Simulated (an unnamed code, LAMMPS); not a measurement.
# Charge trapping in glassy 72SiO2-17Al2O3-6BaO-6ZnO (mol %) (116 atoms)

Aim: add and remove one electron in glassy 72SiO2-17Al2O3-6BaO-6ZnO (mol %) (116 atoms), with atoms held and relaxed, and read trapping energy and localisation.

Program: the unnamed code. Level of theory: Kohn-Sham DFT, LDA, PAW (set soft_2), plane waves. Results are calculated unless marked as measured.

### 1. The structure

The cell holds 116 atoms: 26 Si, 12 Al, 2 Ba, 2 Zn and 74 O. Its edges and angles: a = 12.202 Å, b = 12.202 Å, c = 12.202 Å, α = 90.0°, β = 90.0°, γ = 90.0°. 116 atoms (26 Si, 12 Al, 2 Ba, 2 Zn, 74 O) placed at random at 2.42 g/cm³, melted at 4000 K for 10 ps at fixed volume with the Morse and Coulomb pair potential with partial charges (Pedone, Malavasi, Menziani, Cormack and Segre, J. Phys. Chem. B 110, 11780 (2006)). Quenched from 4000 K to 300 K at 50 K/ps and fixed volume, held 5 ps.

Limits known from the start: The quench rate of 50 K/ps is orders of magnitude faster than experiment, which tends to freeze in extra defects. The starting topology of bonds comes from the classical model, and needn't be the one that DFT or experiment would give. The Brillouin zone is sampled at Γ only, in a cell whose shortest periodic width is 12 Å. No spin–orbit coupling is included, so levels derived from the heavy atoms are approximate.

### 2. Single point at the start

The forces at the start show how far the geometry lies from a minimum of this functional.

File input.yaml:

```yaml
crystal:
  lattice:
    - [12.2021, 0.0, 0.0]
    - [0.0, 12.2021, 0.0]
    - [0.0, 0.0, 12.2021]
  atoms:
    - { symbol: Si, position: [0.53485, 0.86851, 0.63694] }
    - { symbol: Si, position: [0.759, 0.84691, 0.74364] }
    - { symbol: Si, position: [0.8936, 0.08063, 0.21193] }
    - { symbol: Si, position: [0.40262, 0.23298, 0.07572] }
    - { symbol: Si, position: [0.90224, 0.73009, 0.30342] }
    - { symbol: Si, position: [0.36488, 0.67987, 0.58388] }
    - { symbol: Si, position: [0.67362, 0.80934, 0.20933] }
    - { symbol: Si, position: [0.19007, 0.52694, 0.02192] }
    - { symbol: Si, position: [0.40477, 0.58263, 0.36223] }
    - { symbol: Si, position: [0.35197, 0.77903, 0.18955] }
    - { symbol: Si, position: [0.92637, 0.90618, 0.03393] }
    - { symbol: Si, position: [0.62308, 0.26251, 0.81128] }
    - { symbol: Si, position: [0.67996, 0.18012, 0.33387] }
    - { symbol: Si, position: [0.18682, 0.43228, 0.43088] }
    - { symbol: Si, position: [0.6201, 0.957, 0.41331] }
    - { symbol: Si, position: [0.00148, 0.9483, 0.39364] }
    - { symbol: Si, position: [0.02435, 0.09257, 0.86798] }
    - { symbol: Si, position: [0.10568, 0.75215, 0.13414] }
    - { symbol: Si, position: [0.8145, 0.47, 0.07347] }
    - { symbol: Si, position: [0.48696, 0.03931, 0.83383] }
    - { symbol: Si, position: [0.52296, 0.66482, 0.04961] }
    - { symbol: Si, position: [0.73282, 0.24578, 0.58466] }
    - { symbol: Si, position: [0.14944, 0.80972, 0.53702] }
    - { symbol: Si, position: [0.25819, 0.17476, 0.86098] }
    - { symbol: Si, position: [0.16059, 0.26786, 0.62136] }
    - { symbol: Si, position: [0.56501, 0.42575, 0.00285] }
    - { symbol: Al, position: [0.21058, 0.33663, 0.18745] }
    - { symbol: Al, position: [0.07362, 0.03564, 0.61981] }
    - { symbol: Al, position: [0.9287, 0.40766, 0.6437] }
    - { symbol: Al, position: [0.64212, 0.87164, 0.95877] }
    - { symbol: Al, position: [0.50104, 0.98041, 0.09046] }
    - { symbol: Al, position: [0.99302, 0.60026, 0.50341] }
    - { symbol: Al, position: [0.99574, 0.2742, 0.05428] }
    - { symbol: Al, position: [0.26212, 0.53928, 0.77413] }
    - { symbol: Al, position: [0.85827, 0.68504, 0.91534] }
    - { symbol: Al, position: [0.83629, 0.01368, 0.5746] }
    - { symbol: Al, position: [0.87509, 0.30598, 0.87366] }
    - { symbol: Al, position: [0.0249, 0.4962, 0.84244] }
    - { symbol: Ba, position: [0.72226, 0.48324, 0.37736] }
    - { symbol: Ba, position: [0.20799, 0.04294, 0.18314] }
    - { symbol: Zn, position: [0.49307, 0.36103, 0.2352] }
    - { symbol: Zn, position: [0.95607, 0.68081, 0.70872] }
    - { symbol: O, position: [0.61771, 0.26864, 0.26423] }
    - { symbol: O, position: [0.82638, 0.5696, 0.98532] }
    - { symbol: O, position: [0.96001, 0.00207, 0.94122] }
    - { symbol: O, position: [0.15281, 0.10137, 0.89779] }
    - { symbol: O, position: [0.48698, 0.49842, 0.30817] }
    - { symbol: O, position: [0.75372, 0.25563, 0.83987] }
    - { symbol: O, position: [0.55648, 0.15039, 0.8422] }
    - { symbol: O, position: [0.59137, 0.71193, 0.16197] }
    - { symbol: O, position: [0.13367, 0.50411, 0.74625] }
    - { symbol: O, position: [0.92508, 0.8534, 0.3597] }
    - { symbol: O, position: [0.12258, 0.2639, 0.10982] }
    - { symbol: O, position: [0.6316, 0.86361, 0.32167] }
    - { symbol: O, position: [0.05509, 0.71522, 0.55219] }
    - { symbol: O, position: [0.35595, 0.07874, 0.83485] }
    - { symbol: O, position: [0.63914, 0.90682, 0.10304] }
    - { symbol: O, position: [0.79047, 0.13176, 0.2817] }
    - { symbol: O, position: [0.51436, 0.96249, 0.94758] }
    - { symbol: O, position: [0.84542, 0.49211, 0.19083] }
    - { symbol: O, position: [0.92055, 0.41196, 0.79435] }
    - { symbol: O, position: [0.68111, 0.43614, 0.06096] }
    - { symbol: O, position: [0.32781, 0.59149, 0.67181] }
    - { symbol: O, position: [0.71158, 0.91288, 0.84997] }
    - { symbol: O, position: [0.22301, 0.2497, 0.75472] }
    - { symbol: O, position: [0.33698, 0.25732, 0.1817] }
    - { symbol: O, position: [0.98756, 0.6371, 0.85996] }
    - { symbol: O, position: [0.26905, 0.54313, 0.91698] }
    - { symbol: O, position: [0.29664, 0.50969, 0.39532] }
    - { symbol: O, position: [0.24345, 0.46041, 0.12142] }
    - { symbol: O, position: [0.44876, 0.7748, 0.64111] }
    - { symbol: O, position: [0.81494, 0.3479, 0.58878] }
    - { symbol: O, position: [0.51127, 0.96204, 0.73043] }
    - { symbol: O, position: [0.25892, 0.74515, 0.54008] }
    - { symbol: O, position: [0.9672, 0.00556, 0.50638] }
    - { symbol: O, position: [0.65271, 0.8224, 0.66578] }
    - { symbol: O, position: [0.51802, 0.5442, 0.01528] }
    - { symbol: O, position: [0.81107, 0.73245, 0.78663] }
    [... 32 atom lines left out ...]
    - { symbol: O, position: [0.14144, 0.64534, 0.05831] }
    - { symbol: O, position: [0.08735, 0.45586, 0.97248] }
    - { symbol: O, position: [0.87672, 0.97072, 0.13505] }
    - { symbol: O, position: [0.45974, 0.12003, 0.0877] }
    - { symbol: O, position: [0.59544, 0.74192, 0.96401] }
    - { symbol: O, position: [0.2165, 0.35017, 0.53632] }
kpoints:
  mp_grid: { grid: [1, 1, 1] }
hamiltonian:
  xc: lda
scf:
  occupations: { method: fixed }
output:
  forces: true
```

The run is started by

```console
$ dft run input.yaml --threads 4 --pin off --max-ram 8192MiB --backend cpu --events-out ev --progress --plain --runs-dir out
```

Numbers of over 12 decimals in the logs are rounded to 6 here.

The log of the run:

```text
[...]
Pseudopotentials: kind: paw
Pseudopotential: Si, paw, valence charge 4, recommended cutoff 420 eV (normal), Si.paw
Pseudopotential: Al, paw, valence charge 3, recommended cutoff 420 eV (normal), Al.paw
Pseudopotential: Ba, paw, valence charge 10, recommended cutoff 420 eV (normal), Ba.paw
Pseudopotential: Zn, paw, valence charge 12, recommended cutoff 420 eV (normal), Zn.paw
Pseudopotential: O, paw, valence charge 6, recommended cutoff 420 eV (normal), O.paw
[... 3 lines on functional and potentials left out ...]
Crystal: 116 atoms, lattice volume = 1816.786 Å³
Basis set: ecut = 420 eV, 35513 PW (Γ)
Bands: 430, of which v1, the nominal top of the filled ones, is band 314 counted from 1 (313 counted from 0)
Symmetry: 1 space group operations
Space group: P1 (ITA 1), of the structure as read, at distance tolerance 1.2e-4 Å
k-points: 1
[... 16 lines on functional and potentials left out ...]
Initial density: superposition of atomic densities (neutral atoms: chi_scale 0, normalization atom), corrected by the library's trained network
Initial wavefunctions: pseudopotential atomic-orbital guess
[...]
SCF iter   1: F=—  HF=-81246.808047 eV  |F-HF|=—  |Δ(HF+E_count)|=         —  Δρ=1.26e-2  dr2=2.70e0  ethr=1.77e-3  ⟨swp⟩=5.0  Hψ=1534  notcnv=0  defer=114
preconditioner: auto → Resta (q_TF=auto, 2.286 Å⁻¹)  ε∞=3.1  [insulator: Δε(μ)=2.869 eV  Ē_g=15.040 eV  n_scr=364 (ndim 8)  ℏωp=21.8 eV  f_vac=0.229  ε∞_Penn≈3.1  vacuum switching on, ρ_ref=1.6e-2 e/Å³]
SCF iter   2: F=—  HF=-81246.067521 eV  |F-HF|=—  |Δ(HF+E_count)|=   7.41e-1  Δρ=3.64e-3  dr2=1.03e-1  ethr=4.29e-4  ⟨swp⟩=2.0  Hψ=672  notcnv=0  defer=114
SCF iter   3: F=—  HF=-81246.039858 eV  |F-HF|=—  |Δ(HF+E_count)|=   2.77e-2  Δρ=1.52e-3  dr2=3.15e-2  ethr=1.64e-5  ⟨swp⟩=3.0  Hψ=599  notcnv=0  defer=95
automatic band count: iteration 3 solves 411 bands in place of 430: the levels show a gap, and the empty bands left out lie too high to hold charge; the band table lists the bands solved (type scf.n_extra_bands for more)
SCF iter   4: F=—  HF=-81246.034420 eV  |F-HF|=—  |Δ(HF+E_count)|=   5.44e-3  Δρ=1.04e-3  dr2=1.56e-2  ethr=5.02e-6  ⟨swp⟩=3.0  Hψ=600  notcnv=0  defer=95
SCF iter   5: F=—  HF=-81246.030130 eV  |F-HF|=—  |Δ(HF+E_count)|=   4.29e-3  Δρ=1.95e-4  dr2=7.37e-4  ethr=2.48e-6  ⟨swp⟩=2.0  Hψ=598  notcnv=0  defer=95
[...]
SCF iter   9: F=—  HF=-81246.033677 eV  |F-HF|=—  |Δ(HF+E_count)|=   8.68e-8  Δρ=3.05e-6  dr2=1.25e-7  ethr=1.31e-10  ⟨swp⟩=2.0  Hψ=596  notcnv=0  defer=92
SCF iter  10: F=-81246.033677 eV  HF=-81246.033677 eV  |F-HF|=4.02e-9  |Δ(HF+E_count)|=   1.40e-8  Δρ=9.20e-7  dr2=1.39e-8  ethr=1.59e-11  ⟨swp⟩=4.0  Hψ=1211  notcnv=0
SCF 1 converged in 10 iterations: F = -81246.033677 eV  dr2 = 1.39e-8
[...]
SCF converged after 10 iterations
Free energy (F): -81246.033677 eV
Harris-Foulkes:  -81246.033677 eV  (|F-HF|=4.02e-9)
Internal energy: -81246.033677 eV  (E = F + TS)
E sigma→0 (E₀):  -81246.033677 eV
Fermi energy:    2.139227 eV
--- Per-component energies (eV) ---
[...]
Σ components = -81246.033677   (vs F -81246.033677, Δ=0.00e0)
--- Forces (eV/Å), atoms counted from 1 ---
  atom   1  Si     1.12005488     1.86832190    -0.04824416
  atom   2  Si    -1.56134281     0.70589750     0.58750882
  atom   3  Si     0.29551646     1.21048856    -0.33279902
  atom   4  Si    -1.25201379     0.31295049    -4.38406601
[...]
atom 116  O      1.19847547     0.68443199    -0.87084811
  max |Σ_I F_I| component: 1.13e-4 eV/Å
```

The job ended after 25 s (4 threads of Intel Xeon Platinum 8259CL at 2.50GHz (Skylake/Cascade Lake), shared host; peak memory 2.2 GiB).

The r.m.s. force at the start is 1.3 eV/Å.

### 3. Relaxation

With the cell held, the atoms are moved downhill towards a nearby minimum.

File input.yaml:

```yaml
crystal:
  lattice:
    - [12.2021, 0.0, 0.0]
    - [0.0, 12.2021, 0.0]
    - [0.0, 0.0, 12.2021]
  atoms:
    [... the 116 atom lines of step 2 ...]
kpoints:
  mp_grid: { grid: [1, 1, 1] }
hamiltonian:
  xc: lda
scf:
  occupations: { method: fixed }
output:
  forces: true
relax:
  f_tol: 0.05
  max_steps: 120
```

The log of the run:

```text
[...]
Crystal: 116 atoms, lattice volume = 1816.786 Å³
Basis set: ecut = 420 eV, 35513 PW (Γ)
Bands: 430, of which v1, the nominal top of the filled ones, is band 314 counted from 1 (313 counted from 0)
Symmetry: 1 space group operations
[...]
k-points: 1
[...]
SCF iter   1: F=—  HF=-81246.808049 eV  |F-HF|=—  |Δ(HF+E_count)|=         —  Δρ=1.26e-2  dr2=2.70e0  ethr=1.77e-3  ⟨swp⟩=5.0  Hψ=1534  notcnv=0  defer=114
[...]
SCF iter   7: F=-81246.033676 eV  HF=-81246.033677 eV  |F-HF|=1.89e-7  |Δ(HF+E_count)|=   2.27e-5  Δρ=1.66e-5  dr2=4.67e-6  ethr=9.95e-9  ⟨swp⟩=4.0  Hψ=1251  notcnv=0
SCF 1 converged in 7 iterations: F = -81246.033676 eV  dr2 = 4.67e-6
[...]
relax step   1: F+E_penalty+E_count = -81246.03367647 eV  Δ(F+E_penalty+E_count) = +0.000e0 eV  max|allowed force component| = 6.468e0 eV/Å  Δτ_max = 0.0000 Å  (7 SCF iters, dr2 threshold 6.25e-5 eV, accepted)
[... from here on, the SCF cycles and remarks between the steps are left out ...]
relax step   2: F+E_penalty+E_count = -81249.93587500 eV  Δ(F+E_penalty+E_count) = -3.902e0 eV  max|allowed force component| = 4.076e0 eV/Å  Δτ_max = 0.1949 Å  (7 SCF iters, dr2 threshold 1.00e-4 eV, accepted)
relax step   3: F+E_penalty+E_count = -81253.35716841 eV  Δ(F+E_penalty+E_count) = -3.421e0 eV  max|allowed force component| = 6.579e-1 eV/Å  Δτ_max = 0.1949 Å  (8 SCF iters, dr2 threshold 1.00e-4 eV, accepted)
relax step   4: F+E_penalty+E_count = -81253.82373403 eV  Δ(F+E_penalty+E_count) = -4.666e-1 eV  max|allowed force component| = 4.866e-1 eV/Å  Δτ_max = 0.1991 Å  (6 SCF iters, dr2 threshold 2.71e-5 eV, accepted)
relax step   5: F+E_penalty+E_count = -81254.12027907 eV  Δ(F+E_penalty+E_count) = -2.965e-1 eV  max|allowed force component| = 4.911e-1 eV/Å  Δτ_max = 0.1903 Å  (8 SCF iters, dr2 threshold 1.48e-5 eV, accepted)
relax step   6: F+E_penalty+E_count = -81254.25583453 eV  Δ(F+E_penalty+E_count) = -1.356e-1 eV  max|allowed force component| = 4.045e-1 eV/Å  Δτ_max = 0.1946 Å  (6 SCF iters, dr2 threshold 1.00e-4 eV, accepted)
relax step   7: F+E_penalty+E_count = -81254.40765169 eV  Δ(F+E_penalty+E_count) = -1.518e-1 eV  max|allowed force component| = 2.545e-1 eV/Å  Δτ_max = 0.1105 Å  (6 SCF iters, dr2 threshold 1.00e-4 eV, accepted)
relax step   8: F+E_penalty+E_count = -81254.54503945 eV  Δ(F+E_penalty+E_count) = -1.374e-1 eV  max|allowed force component| = 3.047e-1 eV/Å  Δτ_max = 0.1369 Å  (7 SCF iters, dr2 threshold 2.57e-5 eV, accepted)
relax step   9: F+E_penalty+E_count = -81254.60147153 eV  Δ(F+E_penalty+E_count) = -5.643e-2 eV  max|allowed force component| = 2.406e-1 eV/Å  Δτ_max = 0.0678 Å  (6 SCF iters, dr2 threshold 3.68e-5 eV, accepted)
relax step  10: F+E_penalty+E_count = -81254.55938327 eV  Δ(F+E_penalty+E_count) = +4.209e-2 eV  max|allowed force component| = 4.749e-1 eV/Å  Δτ_max = 0.2000 Å  (7 SCF iters, dr2 threshold 3.61e-5 eV, rejected (line search))
relax step  11: F+E_penalty+E_count = -81254.65900305 eV  Δ(F+E_penalty+E_count) = -5.753e-2 eV  max|allowed force component| = 9.648e-2 eV/Å  Δτ_max = 0.0964 Å  (11 SCF iters, accepted)
relax step  12: F+E_penalty+E_count = -81254.67218147 eV  Δ(F+E_penalty+E_count) = -1.318e-2 eV  max|allowed force component| = 7.366e-2 eV/Å  Δτ_max = 0.0508 Å  (9 SCF iters, accepted)
relax step  13: F+E_penalty+E_count = -81254.67650686 eV  Δ(F+E_penalty+E_count) = -4.325e-3 eV  max|allowed force component| = 1.354e-1 eV/Å  Δτ_max = 0.0691 Å  (9 SCF iters, accepted)
relax step  14: F+E_penalty+E_count = -81254.68137189 eV  Δ(F+E_penalty+E_count) = -4.865e-3 eV  max|allowed force component| = 4.560e-2 eV/Å  Δτ_max = 0.0387 Å  (5 SCF iters, dr2 threshold 1.07e-5 eV, accepted)
relax step  15: F+E_penalty+E_count = -81254.68137564 eV  Δ(F+E_penalty+E_count) = -3.749e-6 eV  max|allowed force component| = 4.559e-2 eV/Å  Δτ_max = 0.0000 Å  (5 SCF iters, accepted)
SCF converged after 5 iterations
Free energy (F): -81254.681376 eV
[...]
Internal energy: -81254.681376 eV  (E = F + TS)
E sigma→0 (E₀):  -81254.681376 eV
Fermi energy:    1.684983 eV
[...]
Σ components = -81254.681376   (vs F -81254.681376, Δ=0.00e0)
--- Forces (eV/Å), atoms counted from 1 ---
  atom   1  Si     0.00735903    -0.01995538     0.00477531
  atom   2  Si    -0.01390166    -0.00109099     0.00645333
  atom   3  Si     0.00733759    -0.00717162     0.02068803
  atom   4  Si     0.01669019     0.02717601     0.02645344
[...]
atom 116  O      0.00182045    -0.00269529     0.00504433
  max |Σ_I F_I| component: 1.09e-4 eV/Å
--- Relaxed structure (15 steps of the walk, 14 accepted, 0 SCFs on fresh bases) ---
  F+E_penalty+E_count = -81254.68137564 eV   max|allowed force component| = 4.559e-2 eV/Å
  atoms:
    - { symbol: Si, position: [0.535061, 0.876340, 0.635914] }
    - { symbol: Si, position: [0.750816, 0.836681, 0.750018] }
    - { symbol: Si, position: [0.892674, 0.080386, 0.216412] }
    - { symbol: Si, position: [0.409670, 0.235799, 0.064289] }
[...]
- { symbol: O, position: [0.221299, 0.347896, 0.537613] }
```

Wall time 3.4 min (4 threads); peak memory 2.2 GiB; 12 min of CPU time.

The relaxation converged after 15 steps, 8.65 eV below its start, with a largest force component of 0.046 eV/Å.

[end of part 1 of 4]

[Logs are printed without paths, hosts, clocks, repeated set-up lines and the standing remarks that a program may print on its own settings, such as how far it seeks lower states.]

[Hosts, paths, dates, database ids (printed as entryN), source tags and the programs' standing remarks are cut or masked in the printed files.]
